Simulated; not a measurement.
# Si_Zn in ZnO (P6_3mc), charge +2, part 2 of 2

One charge state (+2) of a substitutional impurity in ZnO (P6_3mc), run in a cell of 72 host atoms with 1 Zn taken out and 1 Si put in.

Plane-wave PAW DFT, r2SCAN; relaxation and single points of a defect supercell at fixed charge in a uniform background.

So far: The structure; Geometry, r2SCAN.

## Step 3: Single point on the relaxed structure

Level of this step: plane-wave PAW DFT, r2SCAN; single point of a charged defect supercell on the structure relaxed with r2SCAN; PAW set soft_1.

Defect states can disperse in a cell of this size, so the energy is taken again at a 2×2×2 shifted mesh, on the relaxed structure. This run also reports how far each state near the gap is spread.

The sampling is now a 2×2×2 shifted mesh.

Input file qp2.point/input.yaml:

```yaml
crystal:
  checkpoint: "../qp2.relax.run"
  host: checkpoint
total_charge: 2
basis:
  ecutwfc: 500
  xc_grid: 2
hamiltonian:
  xc: r2scan
  pseudopotentials: { kind: paw, paw: { folder: soft_1 } }
kpoints:
  mp_grid: { grid: [2, 2, 2], shift: [0.5, 0.5, 0.5] }
scf:
  occupations: { method: fermi_dirac, width: 0.01 }
  max_iter: 100
output:
  forces: true
  eigenvalues: true
  charged_corrections:
    epsilon: [5.3, 5.3, 5.34]
    static_epsilon: [10.07, 10.07, 10.93]
    defect_position: [0.444444, 0.555556, 0.500209]
  eigenstates: { localisation: true }
  populations: true
checkpoint:
  read: "../qp2.relax.run"
  write: "../qp2.point.run"
  compress: false
  write_wavefunctions: false
  write_every: 100000
```

On the command line:

```console
$ dft run input.yaml --threads 4 --pin off --max-ram 15073MiB --backend cpu --events-out ev --progress --plain --runs-dir out
```

Numbers of over 12 decimals in the logs are rounded to 6 here.

What it wrote:

```text
[...]
crystal.checkpoint: the structure is that of <dir>, a `relax` run, at its step 8: its result, under r2scan at a charge of 2 e; 72 atoms read, 0 with a starting moment; crystal.structure_sha256 for this input is
[...]
Crystal: 72 atoms, lattice volume = 850.248 Å³
Basis set: ecut = 500 eV, 21561 PW (Γ), exchange–correlation on 144×144×160 points (8 copies of the dense FFT grid, shifted against one another)
Bands: 391, of which v1, the nominal top of the filled ones, is band 319 counted from 1 (318 counted from 0)
Symmetry: 1 space group operations
[...]
k-points: 4 of 8 (time reversal used)
[...]
Stability of the state it starts from, as read at its close in the unpolarized treatment: not read negative (Ritz values of 1 − χ₀K, real part plus size of imaginary part, from 1.1 to 1.5, by its mixing steps under no symmetry)
[...]
SCF iter   7: F=-137550.568241 eV  HF=-137550.568241 eV  |F-HF|=3.34e-8  |Δ(HF+E_count)|=   2.72e-8  Δρ=3.20e-6  dr2=7.55e-8  dr2_τ=4.33e-9  ethr=1.57e-11  ⟨swp⟩=2.8  Hψ=5694  notcnv=0
SCF 1 converged in 7 iterations: F = -137550.568241 eV  dr2 = 7.55e-8
[...]
SCF converged after 7 iterations
Free energy (F): -137550.568241 eV
[...]
Internal energy: -137550.568241 eV  (E = F + TS)
E sigma→0 (E₀):  -137550.568241 eV
Fermi energy:    7.858079 eV
[...]
--- Forces (eV/Å), atoms counted from 1 ---
  atom   1  Zn    -0.00902528     0.00616475     0.00893405
  atom   2  Zn     0.00930607    -0.00350012     0.00696985
  [... 6 atoms left out ...]
  atom   9  Zn    -0.00524528     0.00496583     0.00892827
  [... 1 atom left out ...]
  atom  11  O      0.02122299    -0.00591744     0.00926947
  [... 21 atoms left out ...]
  atom  33  Zn    -0.00417425     0.00314936     0.00091912
  [... 1 atom left out ...]
  atom  35  O     -0.02958895     0.01670080     0.00853497
  atom  36  O     -0.00036798    -0.00107685    -0.01260571
  [... 1 atom left out ...]
  atom  38  Si    -0.00837303     0.00461062    -0.00983385
  [... 1 atom left out ...]
  atom  40  O      0.00437517    -0.00519762    -0.03176059
  atom  41  Zn    -0.00427313     0.00409175     0.00908601
  [... 1 atom left out ...]
  atom  43  O      0.01612234    -0.01423166     0.00750202
  [... 1 atom left out ...]
  atom  45  Zn    -0.00986953     0.00967780     0.00476744
  [... 27 atoms left out ...]
  max |Σ_I F_I| component: 6.63e-3 eV/Å
[...]
F Makov-Payne    = n/a  (the rows are of the electrons' constant alone; dft place-levels tells what screens the charge)
[...]
--- Band table (eV) ---
[...]
[... further k-points left out ...]
--- Löwdin populations: 72 sites ---
  site symbol       q [e]
     0     Zn     10.5086
     1     Zn     10.5143
  [... 6 atoms left out ...]
     8     Zn     10.5109
  [... 1 atom left out ...]
    10      O      7.0364
  [... 21 atoms left out ...]
    32     Zn     10.5109
  [... 1 atom left out ...]
    34      O      7.0366
    35      O      7.3092
  [... 1 atom left out ...]
    37     Si      2.4048
  [... 1 atom left out ...]
    39      O      7.0408
    40     Zn     10.5109
  [... 1 atom left out ...]
    42      O      7.0364
  [... 1 atom left out ...]
    44     Zn     10.5100
  [... 27 atoms left out ...]
  spilling = 0.009065 (of n_electrons = 638.000000)
```

Elapsed: 3.6 min, on 4 threads of Arm Neoverse V1, shared host; peak memory 7.3 GiB.

Under r2SCAN at a 2×2×2 shifted mesh the largest force component on this structure is 0.03 eV/Å.

States next to the filling edge at the first k-point, on the run's own zero (eigenstates.tsv). The participation number counts the atoms that a state is spread over, of 72; bands count from 0.

| spin | band | energy (eV) | occupation | participation | largest share on | share |
| --- | --- | --- | --- | --- | --- | --- |
| both | 313 | 6.419 | 2.00 | 46.4 | O4 | 0.05 |
| both | 314 | 6.482 | 2.00 | 45.3 | O55 | 0.04 |
| both | 315 | 6.495 | 2.00 | 43.8 | O52 | 0.04 |
| both | 316 | 6.523 | 2.00 | 45.4 | O39 | 0.05 |
| both | 317 | 6.627 | 2.00 | 51.4 | O20 | 0.04 |
| both | 318 | 6.739 | 2.00 | 43.0 | O55 | 0.05 |
| both | 319 | 9.445 | 0.00 | 70.3 | O51 | 0.02 |
| both | 320 | 10.283 | 0.00 | 56.9 | Zn14 | 0.03 |
| both | 321 | 10.345 | 0.00 | 58.3 | Zn30 | 0.03 |
| both | 322 | 10.608 | 0.00 | 69.2 | Zn9 | 0.02 |
| both | 323 | 11.201 | 0.00 | 54.6 | Zn13 | 0.03 |

Under r2SCAN at the first k-point of a 2×2×2 shifted mesh, the highest filled state is spread over 43 of 72 atoms, and the lowest empty one, 2.71 eV above it, is spread over 70 of 72 atoms.

Löwdin populations of the atoms near the centre, and their excess over far atoms of the same element, which can also hold differences between inequivalent host sites (the log counts sites from 0):

| atom | distance from the centre (Å) | electrons | excess |
| --- | --- | --- | --- |
| Si38 | 0.02 | 2.405 | - |
| O43 | 1.66 | 7.036 | -0.266 |
| O35 | 1.66 | 7.037 | -0.266 |
| O11 | 1.66 | 7.036 | -0.266 |
| O40 | 1.68 | 7.041 | -0.262 |
| Zn41 | 3.23 | 10.511 | -0.002 |
| Zn9 | 3.23 | 10.511 | -0.002 |
| Zn33 | 3.23 | 10.511 | -0.002 |

## Step 4: Results

| Item | Value |
| --- | --- |
| charge | +2 |
| total moment | none, the run has no spin polarisation |
| energy gained in the first finished relaxation of this state as set up | 5.58 eV, from the randomly displaced start |
| largest displacement from the ideal sites | 0.31 Å |
| neighbours of Si38 | O 1.67, O 1.67, O 1.67, O 1.67, Zn 3.22, Zn 3.22, Zn 3.23, Zn 3.25, Zn 3.25, Zn 3.25, O 3.25, Zn 3.27, Zn 3.27, Zn 3.27 Å |
| move of Si38 off its site | 0.02 Å |
| highest filled state at the first k-point | spread over 43 of 72 atoms |
| lowest empty state at the first k-point | 2.71 eV above it, spread over 70 of 72 atoms |

At charge +2 the cell relaxes by 5.58 eV from its start (a figure that depends in part on that start) in its first finished relaxation; after the last one (r2SCAN) atoms stand up to 0.31 Å from the ideal sites; at the first k-point the highest filled state is spread over 43 of 72 atoms and the lowest empty one lies 2.71 eV above it. The energy fell by 5.580 eV from the randomly displaced start; against the sites as typed, O11 ends farthest off, by 0.31 Å. Keep in mind: r2SCAN makes the gap too small and tends to spread out bound carriers.

[Logs are printed without paths, hosts, clocks, repeated set-up lines and the standing remarks that a program may print on its own settings, such as how far it seeks lower states.]

[Hosts, paths, dates, database ids (printed as entryN), source tags and the programs' standing remarks are cut or masked in the printed files.]

[A defect's name tells the site on which it was built; relaxed atoms can leave that site.]

[For some hosts the program warned that the k-mesh of the response run may be too coarse for force constants and the static dielectric constant; such warnings are not shown here.]
